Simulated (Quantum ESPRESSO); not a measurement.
# BaF2 (Frankdicksonite): a mode Grüneisen parameter, worked out

Wanted: a fit of frequency against volume for BaF2 (Frankdicksonite), tested on a run that is left out of it.

Method: DFT LDA, scalar-relativistic, plane waves, PseudoDojo norm-conserving pseudopotentials, in Quantum ESPRESSO 7.5.

**1. The relaxed structure**

The structure is cubic, space group Fm-3m (No. 225). Conventional cell: a = 6.060 Å, b = 6.060 Å, c = 6.060 Å, α = 90.00°, β = 90.00°, γ = 90.00°. Nearest to Ba lie 8 F at 2.62 Å. F has 4 Ba at 2.62 Å nearest. Farther neighbours and most contacts between anions are not listed.

This is the cell after its relaxation at this level of theory, not the database cell from which that began.

**2. Runs at several volumes**

The relaxed cell is scaled uniformly; in this structure symmetry fixes all atoms, so nothing has to be relaxed anew. Each volume gets a ground state and a response at Γ. The mode followed is the highest one without the macroscopic field, of symmetry T2g; longitudinal polar modes lie higher. Cutoff 92 Ry, k mesh 8×8×8.

From the response at V/V₀ = 0.94:

Output:

```text
[banners, grids, parts of the stress and lines that vanish by symmetry left out]
Program PHONON v.7.5
     Reading xml data from directory:

[...]
Exchange-correlation= PW
                           (   1   4   0   0   0   0   0)
[...]
kinetic-energy cut-off    =      92.0000  Ry
     charge density cut-off    =     368.0000  Ry
     convergence threshold     =      1.0E-18
[...]
Exchange-correlation= PW
                           (   1   4   0   0   0   0   0)
[...]
q = (   0.0000000   0.0000000   0.0000000 )
     49 Sym.Ops. (with q -> -q+G )
     G cutoff =  586.5227  (  42087 G-vectors)     FFT grid: ( 50, 50, 50)
     number of k points=    29
[...]
Mode symmetry, O_h (m-3m)  point group:
[...]
Dielectric constant
[...]
End of electric fields calculation
          Dielectric constant in cartesian axis
          (       2.513850017       0.000000000       0.000000000 )
          (       0.000000000       2.513850017      -0.000000000 )
          (       0.000000000      -0.000000000       2.513850017 )
          Effective charges (d Force / dE) in cartesian axis without acoustic sum rule applied (asr)
           atom    1  Ba    Mean Z*:        2.66273
      Ex  (        2.66273       -0.00000        0.00000 )
      Ey  (        0.00000        2.66273        0.00000 )
      Ez  (       -0.00000        0.00000        2.66273 )
           atom    2  F     Mean Z*:       -1.33155
      Ex  (       -1.33155       -0.00000        0.00000 )
      Ey  (        0.00000       -1.33155       -0.00000 )
      Ez  (        0.00000       -0.00000       -1.33155 )
           atom    3  F     Mean Z*:       -1.33155
      Ex  (       -1.33155        0.00000        0.00000 )
      Ey  (        0.00000       -1.33155       -0.00000 )
      Ez  (        0.00000       -0.00000       -1.33155 )
          Effective charges Sum: Mean:       -0.00037
[...]
Effective charges (d Force / dE) in cartesian axis with asr applied:
           atom    1  Ba    Mean Z*:        2.66286
[...]
atom    2  F     Mean Z*:       -1.33143
[...]
atom    3  F     Mean Z*:       -1.33143
[...]
Representation #   1 modes #   1   2   3
[...]
End of self-consistent calculation
     Convergence has been achieved
     Representation #   2 modes #   4   5   6
[...]
End of self-consistent calculation
     Convergence has been achieved
     Representation #   3 modes #   7   8   9
[...]
End of self-consistent calculation
     Convergence has been achieved
[...]
Dielectric constant in cartesian axis
          (       2.513850017       0.000000000       0.000000000 )
          (       0.000000000       2.513850017      -0.000000000 )
          (       0.000000000      -0.000000000       2.513850017 )
          Effective charges (d Force / dE) in cartesian axis without acoustic sum rule applied (asr)
           atom    1  Ba    Mean Z*:        2.66273
      Ex  (        2.66273       -0.00000        0.00000 )
      Ey  (        0.00000        2.66273        0.00000 )
      Ez  (       -0.00000        0.00000        2.66273 )
           atom    2  F     Mean Z*:       -1.33155
      Ex  (       -1.33155       -0.00000        0.00000 )
      Ey  (        0.00000       -1.33155       -0.00000 )
      Ez  (        0.00000       -0.00000       -1.33155 )
           atom    3  F     Mean Z*:       -1.33155
      Ex  (       -1.33155        0.00000        0.00000 )
      Ey  (        0.00000       -1.33155       -0.00000 )
      Ez  (        0.00000       -0.00000       -1.33155 )
          Effective charges Sum: Mean:       -0.00037
[...]
Effective charges (d Force / dE) in cartesian axis with asr applied:
           atom    1  Ba    Mean Z*:        2.66286
[...]
atom    2  F     Mean Z*:       -1.33143
[...]
atom    3  F     Mean Z*:       -1.33143
[...]
q = (    0.000000000   0.000000000   0.000000000 )
[...]
freq (    1) =       0.026244 [THz] =       0.875417 [cm-1]
     freq (    2) =       0.026244 [THz] =       0.875417 [cm-1]
     freq (    3) =       0.026244 [THz] =       0.875417 [cm-1]
     freq (    4) =       7.049928 [THz] =     235.160277 [cm-1]
     freq (    5) =       7.049928 [THz] =     235.160277 [cm-1]
     freq (    6) =       7.049928 [THz] =     235.160277 [cm-1]
     freq (    7) =       8.609297 [THz] =     287.175222 [cm-1]
     freq (    8) =       8.609297 [THz] =     287.175222 [cm-1]
     freq (    9) =       8.609297 [THz] =     287.175222 [cm-1]
[...]
Mode symmetry, O_h (m-3m)  point group:
     freq (   1-   3) =          0.9  [cm-1]   --> T_1u G_15  G_4- I
     freq (   4-   6) =        235.2  [cm-1]   --> T_1u G_15  G_4- I
     freq (   7-   9) =        287.2  [cm-1]   --> T_2g G_25' G_5+ R

   JOB DONE.
```

One volume, V/V₀ = 1, is held back as a test.

| V/V₀ | volume (Å³/atom) | pressure (GPa) | ω (cm⁻¹) |
| --- | --- | --- | --- |
| 0.94 | 17.433 | 5.11 | 287.18 |
| 0.97 | 17.989 | 2.33 | 272.54 |
| 1 | 18.545 | -0.01 | held back |
| 1.03 | 19.102 | -1.97 | 245.77 |
| 1.06 | 19.658 | -3.62 | 233.59 |

**3. The fit**

The mode Grüneisen parameter is γ = −d ln ω / d ln V.

| ln(V/V₀) | ln ω |
| --- | --- |
| -0.0619 | 5.6601 |
| -0.0305 | 5.6078 |
| 0.0296 | 5.5044 |
| 0.0583 | 5.4536 |

A straight line through these points has the slope -1.720, so γ = 1.72; at V/V₀ = 1 it predicts ω = exp(5.5545 + 0.0000) = 258.40 cm⁻¹.

A parabola of pressure against ln V through V/V₀ = 0.97, 1 and 1.03 gives the bulk modulus B = −dP/d ln V = 71 GPa at V₀. With ω₀ from the fitted line the pressure coefficient follows as dω/dP = γ ω₀ / B = 1.72 × 258.4 / 71 = 6.22 cm⁻¹/GPa.

**4. The run that was held back**

Output:

```text
[banners, grids, parts of the stress and lines that vanish by symmetry left out]
[banner, memory and clock lines left out]
Program PHONON v.7.5

[...]
Exchange-correlation= PW
                           (   1   4   0   0   0   0   0)
[...]
kinetic-energy cut-off    =      92.0000  Ry
     charge density cut-off    =     368.0000  Ry
     convergence threshold     =      1.0E-18
[...]
Exchange-correlation= PW
                           (   1   4   0   0   0   0   0)
[...]
q = (   0.0000000   0.0000000   0.0000000 )
     49 Sym.Ops. (with q -> -q+G )
     G cutoff =  611.2229  (  44735 G-vectors)     FFT grid: ( 50, 50, 50)
     number of k points=    29
[...]
Mode symmetry, O_h (m-3m)  point group:
[...]
Dielectric constant
[...]
End of electric fields calculation
          Dielectric constant in cartesian axis
          (       2.449200910       0.000000000       0.000000000 )
          (      -0.000000000       2.449200910      -0.000000000 )
          (       0.000000000       0.000000000       2.449200910 )
          Effective charges (d Force / dE) in cartesian axis without acoustic sum rule applied (asr)
           atom    1  Ba    Mean Z*:        2.61731
      Ex  (        2.61731       -0.00000       -0.00000 )
      Ey  (       -0.00000        2.61731        0.00000 )
      Ez  (       -0.00000        0.00000        2.61731 )
           atom    2  F     Mean Z*:       -1.30883
      Ex  (       -1.30883        0.00000       -0.00000 )
      Ey  (        0.00000       -1.30883        0.00000 )
      Ez  (        0.00000        0.00000       -1.30883 )
[...]
(       0.000000000       0.000000000       2.449200910 )
          Effective charges (d Force / dE) in cartesian axis without acoustic sum rule applied (asr)
           atom    1  Ba    Mean Z*:        2.61731
      Ex  (        2.61731       -0.00000       -0.00000 )
      Ey  (       -0.00000        2.61731        0.00000 )
      Ez  (       -0.00000        0.00000        2.61731 )
           atom    2  F     Mean Z*:       -1.30883
      Ex  (       -1.30883        0.00000       -0.00000 )
      Ey  (        0.00000       -1.30883        0.00000 )
      Ez  (        0.00000        0.00000       -1.30883 )
           atom    3  F     Mean Z*:       -1.30883
      Ex  (       -1.30883       -0.00000       -0.00000 )
      Ey  (       -0.00000       -1.30883       -0.00000 )
      Ez  (       -0.00000       -0.00000       -1.30883 )
          Effective charges Sum: Mean:       -0.00035
[...]
Effective charges (d Force / dE) in cartesian axis with asr applied:
           atom    1  Ba    Mean Z*:        2.61743
[...]
atom    2  F     Mean Z*:       -1.30871
[...]
atom    3  F     Mean Z*:       -1.30871
[...]
q = (    0.000000000   0.000000000   0.000000000 )
[...]
freq (    1) =      -0.044101 [THz] =      -1.471040 [cm-1]
     freq (    2) =      -0.044101 [THz] =      -1.471040 [cm-1]
     freq (    3) =      -0.044101 [THz] =      -1.471040 [cm-1]
     freq (    4) =       6.060471 [THz] =     202.155540 [cm-1]
     freq (    5) =       6.060471 [THz] =     202.155540 [cm-1]
     freq (    6) =       6.060471 [THz] =     202.155540 [cm-1]
     freq (    7) =       7.755942 [THz] =     258.710364 [cm-1]
     freq (    8) =       7.755942 [THz] =     258.710364 [cm-1]
     freq (    9) =       7.755942 [THz] =     258.710364 [cm-1]
[...]
Mode symmetry, O_h (m-3m)  point group:
     freq (   1-   3) =         -1.5  [cm-1]   --> T_1u G_15  G_4- I
     freq (   4-   6) =        202.2  [cm-1]   --> T_1u G_15  G_4- I
     freq (   7-   9) =        258.7  [cm-1]   --> T_2g G_25' G_5+ R
```

It gives 258.71 cm⁻¹ against the predicted 258.40 cm⁻¹, a miss of 0.3 cm⁻¹.

**5. Results**

- mode Grüneisen parameter: 1.720
- bulk modulus: 71.5 GPa
- pressure coefficient: 6.22 cm⁻¹/GPa

What this shows: The highest optical mode of BaF2 (Frankdicksonite) without the LO-TO term stiffens by 6.22 cm⁻¹ a GPa near the relaxed volume, with γ = 1.72. The power law meets all 5 runs within 0.12 %; between neighbouring volumes γ runs from 1.67 to 1.77. Such a coefficient turns a measured shift of this mode into a hydrostatic stress; uniaxial or biaxial stress splits the mode and needs deformation potentials. These are harmonic values at zero temperature for the structure held cubic, which a run at Γ can't show to be stable; the bulk modulus rests on three points.

Wall times in the study that this comes from, which may hold more runs than are used here (LDA, BaF2, 3 atoms, k-mesh 8×8×8, cutoff 92 Ry), all on 4 MPI ranks of Arm Neoverse N1, shared host:

| program | run | runs | wall time |
| --- | --- | --- | --- |
| Quantum ESPRESSO's pw.x | SCF | 5 | 27 to 41 s each |
| Quantum ESPRESSO's ph.x | phonons by linear response | 5 | 11 to 17 min each |

Each time is that of one step. Some steps read the files of earlier runs, which need not all be listed here.

[Host names and launcher messages were left out of these logs when they were recorded.]

[Logs are printed without paths, hosts, clocks, repeated set-up lines and the standing remarks that a program may print on its own settings, such as how far it seeks lower states.]

[Hosts, paths, dates, database ids (printed as entryN), source tags and the programs' standing remarks are cut or masked in the printed files.]
